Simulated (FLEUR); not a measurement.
# MnAu: a list in the functional, part 3 of 4

Two starts of MnAu are run at each set of the functional. What moves?

FLEUR MaX-R8.1; several functionals; all-electron FLAPW, Dirac cores, scalar-relativistic bands.

So far, largest spin moment in the muffin-tin sphere (μB): step 2 (rung 1 (LDA (VWN)), start ferro +, LDA LAPW, FLEUR) 3.84; step 5 (rung 2 (PBE), start antiferro q=(1/2,1/2,1/2) +-, PBE LAPW, FLEUR) 4.00; step 6 (rung 3 (PBEsol), start ferro +, PBEsol LAPW, FLEUR) 3.95; step 7 (rung 3 (PBEsol), start antiferro q=(1/2,1/2,1/2) +-, PBEsol LAPW, FLEUR) 3.99; step 8 (rung 4 (revPBE), start ferro +, revPBE LAPW, FLEUR) 4.00.

### Step 9. Set 4 (revPBE), start antiferro q=(1/2,1/2,1/2) +-

Level of this step: revPBE; all-electron FLAPW, Dirac cores, scalar-relativistic bands (FLEUR).

The k list default-1 (kpts.xml, not shown) is a Γ-centred 4×8×8 mesh.

inp.xml reads:

```
<?xml version="1.0" encoding="UTF-8" standalone="no"?>
<fleurInput fleurInputVersion="0.39">
   <comment>
      MnAu
   </comment>
   <calculationSetup>
      <cutoffs Kmax="3.6" Gmax="10.8" GmaxXC="10.8" numbands="0"/>
      <scfLoop itmax="90" minDistance="0.00002" maxIterBroyd="15" imix="Anderson" alpha="0.05" precondParam="0.0" spinf="2.0" sdNocoIR="T"/>
      <coreElectrons ctail="T" frcor="F" kcrel="1" coretail_lmax="0"/>
      <xcFunctional name="rpbe" relativisticCorrections="F"/>
      <magnetism jspins="2"/>
      <soc l_soc="F" theta="0.0" phi="0.0" spav="F"/>
      <expertModes spex="0" secvar="F"/>
      <geometryOptimization l_f="F" forcealpha="1.0" forcemix="BFGS" epsdisp="0.00001" epsforce="0.00001"/>
      <ldaU l_linMix="F" mixParam="0.05" spinf="1.0"/>
   </calculationSetup>
   <cell>
      <bzIntegration valenceElectrons="64.0" mode="hist" fermiSmearingEnergy="0.00073499">
         <kPointListSelection listName="default-1"/>
         <xi:include xmlns:xi="http://www.w3.org/2001/XInclude" href="kpts.xml"> </xi:include>
      </bzIntegration>
      <xi:include xmlns:xi="http://www.w3.org/2001/XInclude" href="sym.xml"> </xi:include>
      <bulkLattice scale="1.0">
         <bravaisMatrix>
            <row-1>   12.1235684525509502     0.0000000000000000     0.0000000000000000</row-1>
            <row-2>    6.0617842262754751     6.0617842262754751     0.0000000000000000</row-2>
            <row-3>    6.0617842262754751     0.0000000000000000     6.0617842262754751</row-3>
         </bravaisMatrix>
      </bulkLattice>
   </cell>
   <atomSpecies>
      <species name="Manganese 3.501" element="Mn" atomicNumber="25">
         <mtSphere radius="2.56" gridPoints="847" logIncrement="0.014"/>
         <atomicCutoffs lmax="10" lnonsphr="8"/>
         <electronConfig flipSpins="F">
            <coreConfig>(1s1/2) (2s1/2) (2p1/2) (2p3/2)</coreConfig>
            <valenceConfig>(3s1/2) (3p1/2) (3p3/2) (4s1/2) (3d3/2) (3d5/2)</valenceConfig>
            <stateOccupation state="(3d3/2)" spinUp="1.2505" spinDown="0.7495"/>
            <stateOccupation state="(3d5/2)" spinUp="3.0" spinDown="0.0"/>
         </electronConfig>
         <energyParameters s="4" p="4" d="3" f="4"/>
         <lo type="SCLO" l="0" n="3" eDeriv="0"/>
         <lo type="SCLO" l="1" n="3" eDeriv="0"/>
      </species>
      <species name="Manganese -3.501" element="Mn" atomicNumber="25">
         <mtSphere radius="2.56" gridPoints="847" logIncrement="0.014"/>
         <atomicCutoffs lmax="10" lnonsphr="8"/>
         <electronConfig flipSpins="F">
            <coreConfig>(1s1/2) (2s1/2) (2p1/2) (2p3/2)</coreConfig>
            <valenceConfig>(3s1/2) (3p1/2) (3p3/2) (4s1/2) (3d3/2) (3d5/2)</valenceConfig>
            <stateOccupation state="(3d3/2)" spinUp="0.7495" spinDown="1.2505"/>
            <stateOccupation state="(3d5/2)" spinUp="0.0" spinDown="3.0"/>
         </electronConfig>
         <energyParameters s="4" p="4" d="3" f="4"/>
         <lo type="SCLO" l="0" n="3" eDeriv="0"/>
         <lo type="SCLO" l="1" n="3" eDeriv="0"/>
      </species>
      <species name="Gold (Au)" element="Au" atomicNumber="79">
         <mtSphere radius="2.56" gridPoints="847" logIncrement="0.016"/>
         <atomicCutoffs lmax="10" lnonsphr="8"/>
         <electronConfig flipSpins="F">
            <coreConfig>(1s1/2) (2s1/2) (2p1/2) (2p3/2) (3s1/2) (3p1/2) (3p3/2) (4s1/2) (3d3/2) (3d5/2) (4p1/2) (4p3/2) (5s1/2) (4d3/2) (4d5/2) (4f5/2) (4f7/2)</coreConfig>
            <valenceConfig>(5p1/2) (5p3/2) (6s1/2) (5d3/2) (5d5/2)</valenceConfig>
            <stateOccupation state="(6s1/2)" spinUp="0.500000" spinDown="0.500000"/>
         </electronConfig>
         <energyParameters s="6" p="6" d="5" f="5"/>
         <lo type="SCLO" l="1" n="5" eDeriv="0"/>
      </species>
   </atomSpecies>
   <atomGroups>
      <atomGroup species="Manganese 3.501">
         <relPos label="                   1">1.000/2.000 1.000/2.000 1.000/2.000</relPos>
         <force calculate="T" relaxXYZ="TTT"/>
      </atomGroup>
      <atomGroup species="Manganese -3.501">
         <relPos label="                   2">.0000000000 1.000/2.000 1.000/2.000</relPos>
         <force calculate="T" relaxXYZ="TTT"/>
      </atomGroup>
      <atomGroup species="Gold (Au)">
         <relPos label="                   3">-1.000/4.000 .0000000000 .0000000000</relPos>
         <relPos label="                   4">1.000/4.000 .0000000000 .0000000000</relPos>
         <force calculate="T" relaxXYZ="TTT"/>
      </atomGroup>
   </atomGroups>
   <output dos="F" band="F" slice="F">
      <bandDOS minEnergy="-.5*Htr" maxEnergy="0.5*Htr" sigma="0.015" storeEVData="T"/>
      <plotting iplot="0" polar="F">
         <plot TwoD="T" vec1="  1.0  0.0  0.0" vec2="  0.0  1.0  0.0" vec3="  0.0  0.0  1.0" zero="  0.0  0.0  0.0" file="plot"/>
      </plotting>
      <moessbauerParams electricFieldGradient="F" isomerShift="F" coreHyperfine="F" valenceHyperfine="F"/>
   </output>
</fleurInput>
```

crystal.txt reads:

```
MnAu
&input film=F cartesian=F /
6.41551614000  0.00000000000  0.00000000000
3.20775807000  3.20775807000  0.00000000000
3.20775807000  0.00000000000  3.20775807000
1.8897261246
1.0 1.0 1.0

4
25 0.75000000000  0.50000000000  0.50000000000 : 3.501
25 0.25000000000  0.50000000000  0.50000000000 : -3.501
79 0.00000000000  0.00000000000  0.00000000000
79 0.50000000000  0.00000000000  0.00000000000

&kpt div1=4 div2=8 div3=8 gamma=T /
```

Launch:

```console
$ OMP_NUM_THREADS=1 inpgen -f crystal.txt > inpgen.log  # inp.xml is then edited as shown
$ OMP_NUM_THREADS=1 mpirun -n 4 fleur_MPI > fleur.log
```

The program printed:

```text
[banner, memory and clock lines left out]
Welcome to FLEUR        (www.flapw.de)
      MaX-Release 8.1          (www.max-centre.eu)

 ========== k-point set info ==========
 Selected k-point list: default-1
 k-point list type: mesh
 0 x 0 x 0
 Number of k points: 40

 [... set-up left out ...]
 Iteration:     1   Distance:      23.70342637 me/bohr^3
 [... lines of the core solver left out ...]
 Iteration:     2   Distance:      15.76391251 me/bohr^3
 [... lines of the core solver left out ...]
 Iteration:     3   Distance:       9.20410748 me/bohr^3
[...]
<sumOfEigenvalues value="   -24774.5287440064">
               <coreElectrons value="-24733.1662708492"/>
               <valenceElectrons value="-41.3624731572"/>
            </sumOfEigenvalues>
         [... left out ...]
            <freeEnergy value="-40414.1636892090"/>
            <extrapolationTo0K value="-40414.1635716311"/>
         </totalEnergy>
         <densityConvergence units="me/bohr^3">
            <chargeDensity spin="1" distance="0.0000057954"/>
            <chargeDensity spin="2" distance="0.0000069496"/>
            <overallChargeDensity distance="0.0000044966"/>
            <spinDensity distance="0.0000119811"/>
         </densityConvergence>
      </iteration>
```

Run time: 49 s. Hardware: 4 MPI ranks of Arm Neoverse V2, shared host; peak memory 0.33 GiB.

Read from the output:

```
free energy                                                       : -1099725.4180 eV
program's band gap on this mesh (in a metal only a level spacing) : 5.69e-8 eV
magnetization                                                     : 0 μB
final state                                                       : antiferromagnetic
largest moment                                                    : 4.040 μB
```

This start lies -89.7 meV a seeded atom from the first, a change of +3.6 meV since set 3; its largest moment is 4.04 μB.

### Step 10. Set 5 (Wu-Cohen GGA), start ferro +

The k list default-1 (kpts.xml, not shown) is a Γ-centred 8×8×8 mesh.

Changes to inp.xml since step 9:

```diff
@@ -9,3 +9,3 @@
       <coreElectrons ctail="T" frcor="F" kcrel="1" coretail_lmax="0"/>
-      <xcFunctional name="rpbe" relativisticCorrections="F"/>
+      <xcFunctional name="wc" relativisticCorrections="F"/>
       <magnetism jspins="2"/>
@@ -17,3 +17,3 @@
    <cell>
-      <bzIntegration valenceElectrons="64.0" mode="hist" fermiSmearingEnergy="0.00073499">
+      <bzIntegration valenceElectrons="32.0" mode="hist" fermiSmearingEnergy="0.00073499">
          <kPointListSelection listName="default-1"/>
@@ -24,5 +24,5 @@
          <bravaisMatrix>
-            <row-1>   12.1235684525509502     0.0000000000000000     0.0000000000000000</row-1>
-            <row-2>    6.0617842262754751     6.0617842262754751     0.0000000000000000</row-2>
-            <row-3>    6.0617842262754751     0.0000000000000000     6.0617842262754751</row-3>
+            <row-1>    6.0617842262754751     0.0000000000000000     0.0000000000000000</row-1>
+            <row-2>    0.0000000000000000     6.0617842262754751     0.0000000000000000</row-2>
+            <row-3>    0.0000000000000000     0.0000000000000000     6.0617842262754751</row-3>
          </bravaisMatrix>
@@ -39,15 +39,2 @@
             <stateOccupation state="(3d5/2)" spinUp="3.0" spinDown="0.0"/>
-         </electronConfig>
-         <energyParameters s="4" p="4" d="3" f="4"/>
-         <lo type="SCLO" l="0" n="3" eDeriv="0"/>
-         <lo type="SCLO" l="1" n="3" eDeriv="0"/>
-      </species>
-      <species name="Manganese -3.501" element="Mn" atomicNumber="25">
-         <mtSphere radius="2.56" gridPoints="847" logIncrement="0.014"/>
-         <atomicCutoffs lmax="10" lnonsphr="8"/>
-         <electronConfig flipSpins="F">
-            <coreConfig>(1s1/2) (2s1/2) (2p1/2) (2p3/2)</coreConfig>
-            <valenceConfig>(3s1/2) (3p1/2) (3p3/2) (4s1/2) (3d3/2) (3d5/2)</valenceConfig>
-            <stateOccupation state="(3d3/2)" spinUp="0.7495" spinDown="1.2505"/>
-            <stateOccupation state="(3d5/2)" spinUp="0.0" spinDown="3.0"/>
          </electronConfig>
@@ -74,9 +61,4 @@
       </atomGroup>
-      <atomGroup species="Manganese -3.501">
-         <relPos label="                   2">.0000000000 1.000/2.000 1.000/2.000</relPos>
-         <force calculate="T" relaxXYZ="TTT"/>
-      </atomGroup>
       <atomGroup species="Gold (Au)">
-         <relPos label="                   3">-1.000/4.000 .0000000000 .0000000000</relPos>
-         <relPos label="                   4">1.000/4.000 .0000000000 .0000000000</relPos>
+         <relPos label="                   2">.0000000000 .0000000000 .0000000000</relPos>
          <force calculate="T" relaxXYZ="TTT"/>
```

crystal.txt reads:

```
MnAu
&input film=F cartesian=F /
3.20775807000  0.00000000000  0.00000000000
0.00000000000  3.20775807000  0.00000000000
0.00000000000  0.00000000000  3.20775807000
1.8897261246
1.0 1.0 1.0

2
25 0.50000000000  0.50000000000  0.50000000000 : 3.501
79 0.00000000000  0.00000000000  0.00000000000

&kpt div1=8 div2=8 div3=8 gamma=T /
```

The program printed:

```text
[banner, memory and clock lines left out]
Welcome to FLEUR        (www.flapw.de)
      MaX-Release 8.1          (www.max-centre.eu)

 ========== k-point set info ==========
 Selected k-point list: default-1
 k-point list type: mesh
 0 x 0 x 0
 Number of k points: 36

 [... set-up left out ...]
 Iteration:     1   Distance:      24.90155561 me/bohr^3
 [... lines of the core solver left out ...]
 Iteration:     2   Distance:      15.91506048 me/bohr^3
 [... lines of the core solver left out ...]
[... rest left out ...]

--- out.xml (last complete iteration) ---
[...]
<sumOfEigenvalues value="   -12387.1785843524">
               <coreElectrons value="-12366.3403420466"/>
               <valenceElectrons value="-20.8382423058"/>
            </sumOfEigenvalues>
         [... left out ...]
            <freeEnergy value="-20204.9642169586"/>
            <extrapolationTo0K value="-20204.9641704184"/>
         </totalEnergy>
         <densityConvergence units="me/bohr^3">
            <chargeDensity spin="1" distance="0.0000056724"/>
            <chargeDensity spin="2" distance="0.0000131697"/>
            <overallChargeDensity distance="0.0000129174"/>
            <spinDensity distance="0.0000156324"/>
         </densityConvergence>
      </iteration>
```

Wall time 16 s (4 MPI ranks); peak memory 0.23 GiB.

This step gave:

| Quantity | Value |
| --- | --- |
| free energy | -549805.0854 eV |
| program's band gap on this mesh (in a metal only a level spacing) | 0.003446 eV |
| magnetization | 4.067 μB |
| final state | ferromagnetic |
| largest moment | 3.956 μB |

The largest moment moves by -0.04 μB from set 4, at 1.1 times its CPU time.

### Step 11. Set 5 (Wu-Cohen GGA), start antiferro q=(1/2,1/2,1/2) +-

The k list default-1 (kpts.xml, not shown) is a Γ-centred 4×8×8 mesh.

Changes to inp.xml since step 10:

```diff
@@ -17,3 +17,3 @@
    <cell>
-      <bzIntegration valenceElectrons="32.0" mode="hist" fermiSmearingEnergy="0.00073499">
+      <bzIntegration valenceElectrons="64.0" mode="hist" fermiSmearingEnergy="0.00073499">
          <kPointListSelection listName="default-1"/>
@@ -24,5 +24,5 @@
          <bravaisMatrix>
-            <row-1>    6.0617842262754751     0.0000000000000000     0.0000000000000000</row-1>
-            <row-2>    0.0000000000000000     6.0617842262754751     0.0000000000000000</row-2>
-            <row-3>    0.0000000000000000     0.0000000000000000     6.0617842262754751</row-3>
+            <row-1>   12.1235684525509502     0.0000000000000000     0.0000000000000000</row-1>
+            <row-2>    6.0617842262754751     6.0617842262754751     0.0000000000000000</row-2>
+            <row-3>    6.0617842262754751     0.0000000000000000     6.0617842262754751</row-3>
          </bravaisMatrix>
@@ -39,2 +39,15 @@
             <stateOccupation state="(3d5/2)" spinUp="3.0" spinDown="0.0"/>
+         </electronConfig>
+         <energyParameters s="4" p="4" d="3" f="4"/>
+         <lo type="SCLO" l="0" n="3" eDeriv="0"/>
+         <lo type="SCLO" l="1" n="3" eDeriv="0"/>
+      </species>
+      <species name="Manganese -3.501" element="Mn" atomicNumber="25">
+         <mtSphere radius="2.56" gridPoints="847" logIncrement="0.014"/>
+         <atomicCutoffs lmax="10" lnonsphr="8"/>
+         <electronConfig flipSpins="F">
+            <coreConfig>(1s1/2) (2s1/2) (2p1/2) (2p3/2)</coreConfig>
+            <valenceConfig>(3s1/2) (3p1/2) (3p3/2) (4s1/2) (3d3/2) (3d5/2)</valenceConfig>
+            <stateOccupation state="(3d3/2)" spinUp="0.7495" spinDown="1.2505"/>
+            <stateOccupation state="(3d5/2)" spinUp="0.0" spinDown="3.0"/>
          </electronConfig>
@@ -61,4 +74,9 @@
       </atomGroup>
+      <atomGroup species="Manganese -3.501">
+         <relPos label="                   2">.0000000000 1.000/2.000 1.000/2.000</relPos>
+         <force calculate="T" relaxXYZ="TTT"/>
+      </atomGroup>
       <atomGroup species="Gold (Au)">
-         <relPos label="                   2">.0000000000 .0000000000 .0000000000</relPos>
+         <relPos label="                   3">-1.000/4.000 .0000000000 .0000000000</relPos>
+         <relPos label="                   4">1.000/4.000 .0000000000 .0000000000</relPos>
          <force calculate="T" relaxXYZ="TTT"/>
```

crystal.txt reads:

```
MnAu
&input film=F cartesian=F /
6.41551614000  0.00000000000  0.00000000000
3.20775807000  3.20775807000  0.00000000000
3.20775807000  0.00000000000  3.20775807000
1.8897261246
1.0 1.0 1.0

4
25 0.75000000000  0.50000000000  0.50000000000 : 3.501
25 0.25000000000  0.50000000000  0.50000000000 : -3.501
79 0.00000000000  0.00000000000  0.00000000000
79 0.50000000000  0.00000000000  0.00000000000

&kpt div1=4 div2=8 div3=8 gamma=T /
```

The program printed:

```text
[banner, memory and clock lines left out]
Welcome to FLEUR        (www.flapw.de)
      MaX-Release 8.1          (www.max-centre.eu)

 ========== k-point set info ==========
 Selected k-point list: default-1
 k-point list type: mesh
 0 x 0 x 0
 Number of k points: 40

 [... set-up left out ...]
 Iteration:     1   Distance:      24.70571621 me/bohr^3
 [... lines of the core solver left out ...]
 Iteration:     2   Distance:      16.20386321 me/bohr^3
 [... lines of the core solver left out ...]
 Iteration:     3   Distance:       9.36893496 me/bohr^3
[...]
<sumOfEigenvalues value="   -24774.6813267280">
               <coreElectrons value="-24732.9047206684"/>
               <valenceElectrons value="-41.7766060597"/>
            </sumOfEigenvalues>
         [... left out ...]
            <freeEnergy value="-40409.9353883785"/>
            <extrapolationTo0K value="-40409.9352672348"/>
         </totalEnergy>
         <densityConvergence units="me/bohr^3">
            <chargeDensity spin="1" distance="0.0000105893"/>
            <chargeDensity spin="2" distance="0.0000110573"/>
            <overallChargeDensity distance="0.0000088908"/>
            <spinDensity distance="0.0000197421"/>
         </densityConvergence>
      </iteration>
```

Wall time 51 s (4 MPI ranks); peak memory 0.33 GiB; 3.4 min of CPU time.

Read from the output:

* free energy: -1099610.3600 eV
* program's band gap on this mesh (in a metal only a level spacing): 8.90e-9 eV
* magnetization: 0 μB
* final state: antiferromagnetic
* largest moment: 3.987 μB

This start lies -94.6 meV a seeded atom from the first, a change of -4.9 meV since set 4; its largest moment is 3.99 μB.

(Continued in part 4 of 4.)

[Logs and program files are shortened in this print: banners, set-up blocks, solver, clock and traceback lines can be left out without a mark of their own.]

[Logs are printed without paths, hosts, clocks, repeated set-up lines and the standing remarks that a program may print on its own settings, such as how far it seeks lower states.]

[Hosts, paths, dates, database ids (printed as entryN), source tags and the programs' standing remarks are cut or masked in the printed files.]

[Where a cell is said to come from a database of computed structures, the database is the Materials Project.]
